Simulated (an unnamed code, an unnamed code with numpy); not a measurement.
# BaTe: band edges against volume, part 2 of 2

Aim: follow the gap, extrema and masses of BaTe with volume. The cell was relaxed beforehand at this level; its volume lies 11.1 % over that of the starting entry.

unnamed code; DFT PBE, scalar-relativistic, plane waves, PAW.

So far, gap on the ground-state mesh (eV): step 2 (tight relaxation) 1.66; step 5 (effective masses, V/V0 1.06) 1.75; step 8 (curvature at the band edges, V/V0 1.03) 1.71; step 11 (effective masses, V/V0 0.97) 1.60; step 14 (effective masses, V/V0 0.94) 1.53.

The database entry behind the starting cell differs from later determinations by our own check (about 2.5 % short), so it need not match the best structure at ambient conditions.

## (15) Another volume, V/V0 0.9

The cell differs from the one that the last finished run ended in (a 4.893 → 4.823 Å, b 4.893 → 4.823 Å, c 4.893 → 4.823 Å).

The input, input.yaml:

```yaml
crystal:
  lattice:
    - [0.0, 3.410355619, 3.410355619]
    - [3.410355619, 0.0, 3.410355619]
    - [3.410355619, 3.410355619, 0.0]
  atoms:
    - { symbol: Ba, position: [0.0, 0.0, 0.0] }
    - { symbol: Te, position: [0.5, 0.5, 0.5] }
kpoints:
  mp_grid: { grid: [8, 8, 8] }
hamiltonian:
  xc: pbe
scf:
  occupations: { method: gaussian, width: 0.02 }
output:
  forces: true
  stress: true
  eigenvalues: true
```

Launch:

```bash
$ dft run input.yaml --threads 4 --pin off --max-ram 8192MiB --backend cpu --events-out ev --progress --plain --runs-dir out
```

It took 1.1 s on 4 threads of Intel Xeon Platinum 8488C (Sapphire Rapids), shared host; peak memory 0.51 GiB.

The run ends at a pressure of 3.79 GPa.

## (16) Bands over the whole zone, V/V0 0.9

input.yaml, the sections that differ from step 15:

```yaml
kpoints:
  mp_grid: { grid: [8, 8, 8] }
  band_path:
    path:
      - [[0.0, 0.0, 0.0], [0.5, 0.0, 0.5], [0.625, 0.25, 0.625]]
      - [[0.375, 0.375, 0.75], [0.0, 0.0, 0.0], [0.5, 0.5, 0.5], [0.5, 0.25, 0.75], [0.5, 0.0, 0.5]]
    npoints: 8
scf:
  occupations: { method: gaussian, width: 0.01 }
  n_extra_bands: 8
output:
  eigenvalues: true
  boltztrap: { nscf_kmesh: [12, 12, 12] }
checkpoint:
  read: start.run
  write: ck
  compress: false
  write_wavefunctions: false
  write_every: 100000
# crystal, hamiltonian: as in step 15
```

The job ended after 2.6 s (4 threads; peak memory 0.51 GiB).

Electronic bands along the path, in eV, zero at the Fermi level of the run; v1 is the highest filled band, c1 the lowest empty one:

```
    point     v3     v2     v1    c1    c2    c3    c4
        Γ  -0.71  -0.71  -0.71  2.25  2.25  2.25  2.60
  halfway  -2.32  -1.01  -1.01  1.30  3.37  3.38  3.99
        X  -1.78  -1.06  -1.06  0.71  3.94  4.38  5.35
  halfway  -1.77  -1.40  -1.20  1.06  4.29  4.78  5.09
        U  -2.02  -1.73  -1.51  1.84  4.46  4.67  4.83
jump to K  -2.02  -1.73  -1.51  1.84  4.46  4.67  4.83
  halfway  -2.44  -1.71  -1.26  2.65  2.94  3.43  3.99
        Γ  -0.71  -0.71  -0.71  2.25  2.25  2.25  2.60
  halfway  -2.15  -1.44  -1.44  2.44  3.00  3.00  4.58
        L  -3.09  -1.93  -1.93  3.52  4.32  4.44  4.44
  halfway  -2.63  -1.77  -1.77  3.03  3.34  4.78  5.04
        W  -2.08  -1.63  -1.63  2.83  2.83  4.42  4.80
  halfway  -1.76  -1.62  -1.32  1.39  4.21  4.47  5.09
        X  -1.78  -1.06  -1.06  0.71  3.94  4.38  5.35
```

On this path the gap is indirect, 1.43 eV, with the valence top at Γ and the conduction bottom at X. The least direct gap is 1.77 eV.

## (17) Effective masses, V/V0 0.9

input.yaml, the sections that differ from step 16:

```yaml
kpoints:
  mp_grid: { grid: [8, 8, 8] }
output:
  eigenvalues: true
  eigenstates:
    kpoints:
      - [0.0, -0.5, -0.5]
      - [0.0, -0.4956578, -0.4956578]
      - [0.0043422, -0.5, -0.4956578]
      - [0.0043422, -0.4956578, -0.5]
      - [0.003070399, -0.496929601, -0.493859202]
      - [-0.003070399, -0.496929601, -0.5]
      - [0.003070399, -0.493859202, -0.496929601]
      - [-0.003070399, -0.5, -0.496929601]
      [... 151 more points cut here ...]
# crystal, hamiltonian, scf, checkpoint: as in step 16
```

Run time: 3.7 s. Hardware: 4 threads; peak memory 0.55 GiB; 13 s of CPU time.

Principal masses from central differences at 0.008 and 0.03 1/Å; none where several bands meet, where no mass tensor could be fitted or where the gap at the point is too small for a parabola. Band extrema:

```
      band  point  k1    k2    k3  valleys in the zone  degeneracy  E - E_VBM (eV)  direct gap there (eV)  m1 (m_e)  m2 (m_e)  m3 (m_e)  DOS mass of one valley (m_e)  conductivity mass (m_e)  non-parabolicity (1/eV)
conduction      X   0  -0.5  -0.5                    3           1           1.429                   1.77      0.25      0.25       1.3                         0.434                    0.343                        -
   valence      Γ   0     0     0                    1           3               0                  2.965         -         -         -                             -                        -                        -
   valence      X   0  -0.5  -0.5                    3           2          -0.341                   1.77         -         -         -                             -                        -                        -
```

At V/V0 = 0.9 the gap is 1.43 eV, from Γ to X, against 1.53 eV (Γ to X) at 0.94.

## (18) Another volume, V/V0 0.85

The cell differs from the one that the last finished run ended in (a 4.823 → 4.732 Å, b 4.823 → 4.732 Å, c 4.823 → 4.732 Å).

The input, input.yaml:

```yaml
crystal:
  lattice:
    - [0.0, 3.3459938627, 3.3459938627]
    - [3.3459938627, 0.0, 3.3459938627]
    - [3.3459938627, 3.3459938627, 0.0]
  atoms:
    - { symbol: Ba, position: [0.0, 0.0, 0.0] }
    - { symbol: Te, position: [0.5, 0.5, 0.5] }
kpoints:
  mp_grid: { grid: [8, 8, 8] }
hamiltonian:
  xc: pbe
scf:
  occupations: { method: gaussian, width: 0.02 }
output:
  forces: true
  stress: true
  eigenvalues: true
```

Wall time 1.1 s (4 threads); peak memory 0.52 GiB; 3.1 s of CPU time.

The run ends at a pressure of 6.63 GPa.

## (19) Band mesh and path, V/V0 0.85

input.yaml, the sections that differ from step 18:

```yaml
kpoints:
  mp_grid: { grid: [8, 8, 8] }
  band_path:
    path:
      - [[0.0, 0.0, 0.0], [0.5, 0.0, 0.5], [0.625, 0.25, 0.625]]
      - [[0.375, 0.375, 0.75], [0.0, 0.0, 0.0], [0.5, 0.5, 0.5], [0.5, 0.25, 0.75], [0.5, 0.0, 0.5]]
    npoints: 8
scf:
  occupations: { method: gaussian, width: 0.01 }
  n_extra_bands: 8
output:
  eigenvalues: true
  boltztrap: { nscf_kmesh: [12, 12, 12] }
checkpoint:
  read: start.run
  write: ck
  compress: false
  write_wavefunctions: false
  write_every: 100000
# crystal, hamiltonian: as in step 18
```

The job ended after 2.8 s (4 threads; peak memory 0.5 GiB).

## (20) Effective masses, V/V0 0.85

input.yaml, the sections that differ from step 19:

```yaml
kpoints:
  mp_grid: { grid: [8, 8, 8] }
output:
  eigenvalues: true
  eigenstates:
    kpoints:
      - [0.0, -0.5, -0.5]
      - [0.0, -0.495739748, -0.495739748]
      - [0.004260252, -0.5, -0.495739748]
      - [0.004260252, -0.495739748, -0.5]
      - [0.003012453, -0.496987547, -0.493975094]
      - [-0.003012453, -0.496987547, -0.5]
      - [0.003012453, -0.493975094, -0.496987547]
      - [-0.003012453, -0.5, -0.496987547]
      [... 151 more points cut here ...]
# crystal, hamiltonian, scf, checkpoint: as in step 19
```

Elapsed: 3.2 s, on 4 threads; peak memory 0.53 GiB; 12 s of CPU time.

Principal masses from central differences at 0.008 and 0.03 1/Å; none where several bands meet, where no mass tensor could be fitted or where the gap at the point is too small for a parabola. Band extrema:

```
      band  point  k1    k2    k3  valleys in the zone  degeneracy  E - E_VBM (eV)  direct gap there (eV)  m1 (m_e)  m2 (m_e)  m3 (m_e)  DOS mass of one valley (m_e)  conductivity mass (m_e)  non-parabolicity (1/eV)
conduction      X   0  -0.5  -0.5                    3           1           1.281                  1.604     0.231     0.231      1.28                         0.408                    0.318                        -
   valence      Γ   0     0     0                    1           3               0                  2.913         -         -         -                             -                        -                        -
   valence      X   0  -0.5  -0.5                    3           2         -0.3234                  1.604         -         -         -                             -                        -                        -
```

At V/V0 = 0.85 the gap is 1.28 eV, from Γ to X, against 1.43 eV (Γ to X) at 0.9.

## (21) The series

This step: DFT PBE, scalar-relativistic, plane waves, PAW (unnamed code with numpy post-processing).

Series, by row:

```
V/V0  pressure (GPa)  gap (eV)  VBM  CBM  electron conductivity mass (m_e)  hole conductivity mass (m_e)
1.06           -1.47     1.755    Γ    X                             0.404                         0.749
1.03           -0.79     1.708    Γ    X                             0.393                         0.717
0.97            0.93     1.596    Γ    X                             0.371                         0.653
0.94            2.03      1.53    Γ    X                             0.359                         0.619
 0.9            3.79     1.429    Γ    X                             0.343                         0.576
0.85            6.63     1.281    Γ    X                             0.318                         0.522
```

The gap by pressure:

```
pressure (GPa)  gap (eV)
         -1.47      1.75
         -0.79      1.71
          0.93      1.60
          2.03      1.53
          3.79      1.43
          6.63      1.28
```

## (22) Outcome

| Item | Value |
| --- | --- |
| V/V0, first and last | 1.06 and 0.85 |
| pressure (GPa), first and last | -1.47 and 6.63 |
| gap (eV), first and last | 1.755 and 1.281 |
| electron conductivity mass (m_e), first and last | 0.404 and 0.318 |
| hole conductivity mass (m_e), first and last | 0.749 and 0.522 |

What this shows: A parabola through the 4 points from -1.5 to 2.0 GPa with the conduction minimum at X gives a gap of 1.66 eV and a slope of -65 meV/GPa at zero pressure. The gap narrows with pressure over the whole range. A real crystal may change phase within this range. Semilocal functionals usually give gaps that are too small, and light masses that are too light along with them. Spin–orbit coupling is left out, which can shift and split bands of the heavier elements.

[Launcher and loader lines and one remark on files are left out of these logs.]

[Logs are printed without paths, hosts, clocks, repeated set-up lines and the standing remarks that a program may print on its own settings, such as how far it seeks lower states.]

[Hosts, paths, dates, database ids (printed as entryN), source tags and the programs' standing remarks are cut or masked in the printed files.]
